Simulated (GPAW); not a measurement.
# Calculated records

```
! title: Quasiparticle gap of Ca3BiN (Pm-3m) in GPAW
! method: DFT, LDA, plane waves, PAW (and 1 further level or step)
! program: GPAW 26.7.0
! settings of one run: cutoff 600 eV, GPAW PAW setups 1.2.1 data release, 2×2×2 k-mesh, nbands 403
! cost: 3 runs, 1.9 min in all on 4 MPI ranks of Intel Xeon Platinum 8175M at 2.50GHz (Skylake/Cascade Lake), shared host (the runs of this entry)
! notes: The cell and positions come from the Crystallography Open Database and are kept as given unless a step says otherwise. Limits: no spin-orbit coupling. Bands and cutoff are finite, so the gap is not at the basis limit. The miss can reach some tenths of an eV and take either sign; the mesh is an error of its own. The 2×2×2 mesh is coarse for this cell, which bears on the long-range parts of exchange and screening.
! LDA gap: 0.37 eV, direct
! G0W0 gap on the mesh: 1.07 eV
! GW settings: 2×2×2 mesh, 182 bands, screening to 78 eV, Godby-Needs plasmon pole
! known limits: not at the basis limit; no spin-orbit coupling; coarse k mesh
CELL_PARAMETERS angstrom
4.88840 0.00000 0.00000
0.00000 4.88840 0.00000
0.00000 0.00000 4.88840
ATOMIC_POSITIONS crystal
Ca 0.00000 0.50000 0.50000
Ca 0.50000 0.00000 0.50000
Ca 0.50000 0.50000 0.00000
Bi 0.00000 0.00000 0.00000
N 0.50000 0.50000 0.50000
```

[Paths, hosts, dates, memory and timing lines, banners, echoed tables and standing remarks are left out of the program output.]

[Logs are printed without paths, hosts, clocks, repeated set-up lines and the standing remarks that a program may print on its own settings, such as how far it seeks lower states.]

[Runs of the session that timed out or met a known fault of the program may be left out.]

[Hosts, paths, dates, database ids (printed as entryN), source tags and the programs' standing remarks are cut or masked in the printed files.]
